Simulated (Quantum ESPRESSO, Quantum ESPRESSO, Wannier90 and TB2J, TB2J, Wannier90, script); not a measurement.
# NiI2: do exchange couplings predict the energies of magnetic orders?

How well do couplings taken about one state of NiI2 predict the energy of another order?

Method: PBE, plane waves, collinear spins, in Quantum ESPRESSO, Wannier90 and TB2J.

Report form: the programs' logs are mostly left out.

The database entry behind the starting cell differs from later determinations by our own check (an axis about 0.9 % short against later determinations), so it need not match the best structure at ambient conditions.

## (1) Starting point

It takes space group R-3m (No. 166, trigonal). Conventional cell: a = 3.892 Å, b = 3.892 Å, c = 19.634 Å, α = 90.00°, β = 90.00°, γ = 120.00°. Nearest to Ni lie 6 I at 2.78 Å. I has 3 Ni at 2.78 Å nearest. Farther neighbours and most contacts between anions are not listed.

The cell is taken from the Crystallography Open Database. 

## (2) Self-consistent run

Isotropic couplings come from the two spin channels of a collinear state, so this run has no spin–orbit coupling. It also sets the energy scale for the windows.

Starting order: parallel moments.

scf.in

```
&control
  calculation = 'scf', prefix = 'w', outdir = './tmp', pseudo_dir = './pseudo'
/
&system
  ibrav = 0, nat = 3, ntyp = 2
  ecutwfc = 83
  occupations = 'smearing', smearing = 'fd', degauss = 0.003675
  nbnd = 21
  nspin = 2
  starting_magnetization(1) = 0.167
/
&electrons
  conv_thr = 1e-09, mixing_beta = 0.4, mixing_mode = 'plain', electron_maxstep = 100
/
CELL_PARAMETERS angstrom
 1.94600000 1.12352362 6.54466667
 -1.94600000 1.12352362 6.54466667
 0.00000000 -2.24704725 6.54466667
ATOMIC_SPECIES
 Ni 1.0 Ni.upf
 I 1.0 I.upf
ATOMIC_POSITIONS crystal
 Ni 0.00000000 0.00000000 0.00000000
 I 0.25000000 0.25000000 0.25000000
 I 0.75000000 0.75000000 0.75000000
K_POINTS automatic
 6 6 6 0 0 0
```

Launch:

```
OMP_NUM_THREADS=1 mpirun -n 4 pw.x -nk 4 -in scf.in > scf.out
```

The job ended after 1.8 min (4 MPI ranks of Intel Xeon Platinum 8488C (Sapphire Rapids), shared host).

Numbers from this step:

```
Fermi energy           : 6.677 eV
magnetization          : 1.97 μB
absolute magnetization : 2.04 μB
```

Spin moment in the sphere by atom:

| atom | spin moment in the sphere (μB) |
| --- | --- |
| Ni1 | 1.28 |
| I2 | 0.23 |
| I3 | 0.23 |

The run ends ferromagnetic, in the typed pattern.

## (3) Non-self-consistent run

This interface needs every point of a uniform mesh, without symmetry, and many empty states for the outer window.

nscf.in

```
&control
  calculation = 'nscf', prefix = 'w', outdir = './tmp', pseudo_dir = './pseudo', verbosity = 'low'
/
&system
  ibrav = 0, nat = 3, ntyp = 2
  ecutwfc = 83
  occupations = 'smearing', smearing = 'fd', degauss = 0.003675
  nbnd = 27
  nspin = 2
  starting_magnetization(1) = 0.167
  nosym = .true., noinv = .true.
/
&electrons
  conv_thr = 1e-09, mixing_beta = 0.4, mixing_mode = 'plain', electron_maxstep = 100, diago_full_acc = .true.
/
CELL_PARAMETERS angstrom
 1.94600000 1.12352362 6.54466667
 -1.94600000 1.12352362 6.54466667
 0.00000000 -2.24704725 6.54466667
ATOMIC_SPECIES
 Ni 1.0 Ni.upf
 I 1.0 I.upf
ATOMIC_POSITIONS crystal
 Ni 0.00000000 0.00000000 0.00000000
 I 0.25000000 0.25000000 0.25000000
 I 0.75000000 0.75000000 0.75000000
K_POINTS crystal
64
 0.0000000000 0.0000000000 0.0000000000 0.01562500
 0.0000000000 0.0000000000 0.2500000000 0.01562500
 0.0000000000 0.0000000000 0.5000000000 0.01562500
 ... (the rest of the uniform mesh)
```

Launch:

```
OMP_NUM_THREADS=1 mpirun -n 4 pw.x -nk 4 -in nscf.in > nscf.out
```

It took 2.5 min on 4 MPI ranks; 10 min of CPU time.

## (4) The interface to Wannier90, spin up

Overlaps and projections are written for Wannier90; the same call with spin_component = 'down' serves the other channel.

pw2wan.in

```
&inputpp
  outdir = './tmp', prefix = 'w', seedname = 'w_up'
  write_mmn = .true., write_amn = .true., spin_component = 'up'
/
```

Launch:

```
OMP_NUM_THREADS=1 mpirun -n 4 pw2wannier90.x -in pw2wan.in > pw2wannier90_up.out
```

The job ended after 20 s (4 MPI ranks; 78 s of CPU time).

## (5) A variant

This run tests a mistake that is easy to make.

w_up.win

```
num_wann = 14
num_bands = 23
exclude_bands = 1-4
dis_win_max = 17.12
dis_froz_max = 13.05
dis_num_iter = 200
dis_conv_tol = 1e-7
dis_mix_ratio = 0.8
num_iter = 0
conv_tol = 1e-6
conv_window = 4
num_print_cycles = 50
guiding_centres = true
write_hr = true
write_xyz = true
begin projections
f=0.000000,0.000000,0.000000:s;d
f=0.250000,0.250000,0.250000:s;p
f=0.750000,0.750000,0.750000:s;p
end projections
begin unit_cell_cart
ang
 1.94600000 1.12352362 6.54466667
 -1.94600000 1.12352362 6.54466667
 0.00000000 -2.24704725 6.54466667
end unit_cell_cart
begin atoms_frac
Ni 0.00000000 0.00000000 0.00000000
I 0.25000000 0.25000000 0.25000000
I 0.75000000 0.75000000 0.75000000
end atoms_frac
mp_grid = 4 4 4
begin kpoints
 0.0000000000 0.0000000000 0.0000000000
 0.0000000000 0.0000000000 0.2500000000
 0.0000000000 0.0000000000 0.5000000000
 ... (the rest of the uniform mesh)
end kpoints
```

Launch:

```
OMP_NUM_THREADS=1 wannier90.x w_up > wannier90_bad.out
```

The run ended with an error.

The program's message: “dis_windows: More states in the frozen window than target WFs”

The fault put into the input: more frozen states than functions.

Every frozen state needs a function of its own, and at some k-point this window holds more states than there are functions. The top of the frozen window has to come down.

## (6) Wannier90, spin up

The subspace is chosen for smoothness across the zone with the frozen states kept; with no localisation steps the functions are the projections of the trial orbitals on that subspace.

w_up.win, as its differences from that of step 5:

```diff
@@ -4,3 +4,3 @@
 dis_win_max = 17.12
-dis_froz_max = 13.05
+dis_froz_max = 9.68
 dis_num_iter = 200
```

Launch:

```
OMP_NUM_THREADS=1 mpirun -n 4 wannier90.x w_up > wannier90_up.out
```

This step gave:

```
gauge-invariant spread : 15.21 Å²
diagonal spread        : 0.01263 Å²
off-diagonal spread    : 5.875 Å²
total spread           : 21.10 Å²
```

Interpolated by postw90 (geninterp) along a path through the zone, the model misses the run's bands near the Fermi energy by 38 meV r.m.s. (139 meV at most).

## (7) Wannier90, spin down

w_dn.win is the same file as w_up.win; the overlaps are those of the other spin channel.

Launch:

```
OMP_NUM_THREADS=1 mpirun -n 4 wannier90.x w_dn > wannier90_dn.out
```

This step gave:

* gauge-invariant spread: 15.72 Å²
* diagonal spread: 0.01464 Å²
* off-diagonal spread: 5.926 Å²
* total spread: 21.66 Å²

Interpolated by postw90 (geninterp) along a path through the zone, the model misses the run's bands near the Fermi energy by 20 meV r.m.s. (104 meV at most).

## (8) Couplings by TB2J, mesh 7×7×7

TB2J builds Green's functions from the two spin models and rotates the on-site exchange splitting of each magnetic atom.

Launch:

```
OMP_NUM_THREADS=1 wann2J.py --posfile POSCAR --efermi 6.6768 --kmesh 7 7 7 --elements Ni --prefix_up w_up --prefix_down w_dn --emin -14.9 --nz 60 --rcut 8 --np 1 --output_path TB2J_results > tb2j.out
```

The first shells (meV; mean, least and largest); the sums below use all pairs:

| pair | distance (Å) | pairs | mean | least | largest |
| --- | --- | --- | --- | --- | --- |
| Ni-Ni | 3.892 | 6 | -0.0670 | -0.0732 | -0.0547 |
| Ni-Ni | 6.741 | 6 | -0.00657 | -0.0069 | -0.0059 |
| Ni-Ni | 6.920 | 6 | -0.0481 | -0.0515 | -0.0414 |
| Ni-Ni | 7.784 | 6 | -1.54 | -1.78 | -1.42 |

A run on the coarser mesh 5×5×5 gave 0.240 meV for the first shell, so the couplings aren't converged in the mesh.

## (9) Order with parallel moments +

Each order is converged on its own, with no rigid moments, to test what the couplings predict.

order.in

```
&control
  calculation = 'scf', prefix = 'w', outdir = './tmp', pseudo_dir = './pseudo'
/
&system
  ibrav = 0, nat = 3, ntyp = 2
  ecutwfc = 83
  occupations = 'smearing', smearing = 'fd', degauss = 0.003675
  nspin = 2
  starting_magnetization(1) = 0.167
/
&electrons
  conv_thr = 1e-07, mixing_beta = 0.25, mixing_mode = 'local-TF', electron_maxstep = 100
/
CELL_PARAMETERS angstrom
 1.94600000 1.12352362 6.54466667
 -1.94600000 1.12352362 6.54466667
 0.00000000 -2.24704725 6.54466667
ATOMIC_SPECIES
 Ni 1.0 Ni.upf
 I 1.0 I.upf
ATOMIC_POSITIONS crystal
 Ni 0.00000000 0.00000000 0.00000000
 I 0.25000000 0.25000000 0.25000000
 I 0.75000000 0.75000000 0.75000000
K_POINTS automatic
 9 9 9 0 0 0
```

Launch:

```
OMP_NUM_THREADS=1 mpirun -n 4 pw.x -nk 4 -in order.in > order.out
```

Elapsed: 3.3 min, on 4 MPI ranks.

The typed signs were kept, and the largest moment is 1.28 μB.

## (10) Order antiferro q=(0,0,1/2) +−

The next order is run with the same settings on a mesh of roughly like spacing.

order.in

```
&control
  calculation = 'scf', prefix = 'w', outdir = './tmp', pseudo_dir = './pseudo'
/
&system
  ibrav = 0, nat = 6, ntyp = 3
  ecutwfc = 83
  occupations = 'smearing', smearing = 'fd', degauss = 0.003675
  nspin = 2
  starting_magnetization(1) = 0.167
  starting_magnetization(2) = -0.167
/
&electrons
  conv_thr = 1e-07, mixing_beta = 0.25, mixing_mode = 'local-TF', electron_maxstep = 100
/
CELL_PARAMETERS angstrom
 1.94600000 1.12352362 6.54466667
 -1.94600000 1.12352362 6.54466667
 0.00000000 -4.49409450 13.08933333
ATOMIC_SPECIES
 Ni1 1.0 Ni.upf
 Ni2 1.0 Ni.upf
 I 1.0 I.upf
ATOMIC_POSITIONS crystal
 Ni1 0.00000000 0.00000000 0.00000000
 Ni2 0.00000000 0.00000000 0.50000000
 I 0.25000000 0.25000000 0.12500000
 I 0.25000000 0.25000000 0.62500000
 I 0.75000000 0.75000000 0.37500000
 I 0.75000000 0.75000000 0.87500000
K_POINTS automatic
 9 9 5 0 0 0
```

The job ended after 33 min (4 MPI ranks; 2.2 h of CPU time).

The typed signs were kept, and the largest moment is 1.25 μB.

## (11) Prediction against energy

With E = −Σ J e·e over ordered pairs, the couplings give each order's energy by summing J times the product of the signs. Wavevectors q are fractions of the reciprocal vectors of the primitive cell. Both columns are counted from the first order, in meV a magnetic atom.

| order | largest moment (μB) | self-consistent | from the couplings |
| --- | --- | --- | --- |
| ferro + | 1.28 | 0.0 | 0.0 |
| antiferro q=(0,0,1/2) +− | 1.25 | -9.9 | -11.0 |

## (12) Summary of results

| Property | Result |
| --- | --- |
| energy of antiferro q=(0,0,1/2) +− above the first order | -9.9 meV self-consistent, -11.0 meV from the couplings |

What this shows: For antiferro q=(0,0,1/2) +− the couplings predict -11.0 meV and the self-consistent runs give -9.9 meV, a ratio of 1.11. Of the orders run, antiferro q=(0,0,1/2) +− lies lowest. The couplings aren't converged in the mesh, so the ratios are rough. Bonds that symmetry makes equal differ by up to 20 % of the largest coupling, so the Wannier model or TB2J's handling of it breaks the symmetry, and the couplings are unreliable; the predicted energies can change with the choice among symmetry-equal directions of an order. The couplings reach to 7.9 Å, describe small rotations about one state, and rest on the on-site splitting alone; TB2J also has known faults with misplaced Wannier centres. Other orders than these were not tried.

[Logs and program files are shortened in this print: banners, set-up blocks, solver, clock and traceback lines can be left out without a mark of their own.]

[Logs are printed without paths, hosts, clocks, repeated set-up lines and the standing remarks that a program may print on its own settings, such as how far it seeks lower states.]

[Hosts, paths, dates, database ids (printed as entryN), source tags and the programs' standing remarks are cut or masked in the printed files.]

[Where a cell is said to come from a database of computed structures, the database is the Materials Project.]

[Lattice constants of own cells that a recipe calls measured were typed without a cited source.]

[This study's Quantum ESPRESSO runs used version 7.5.]
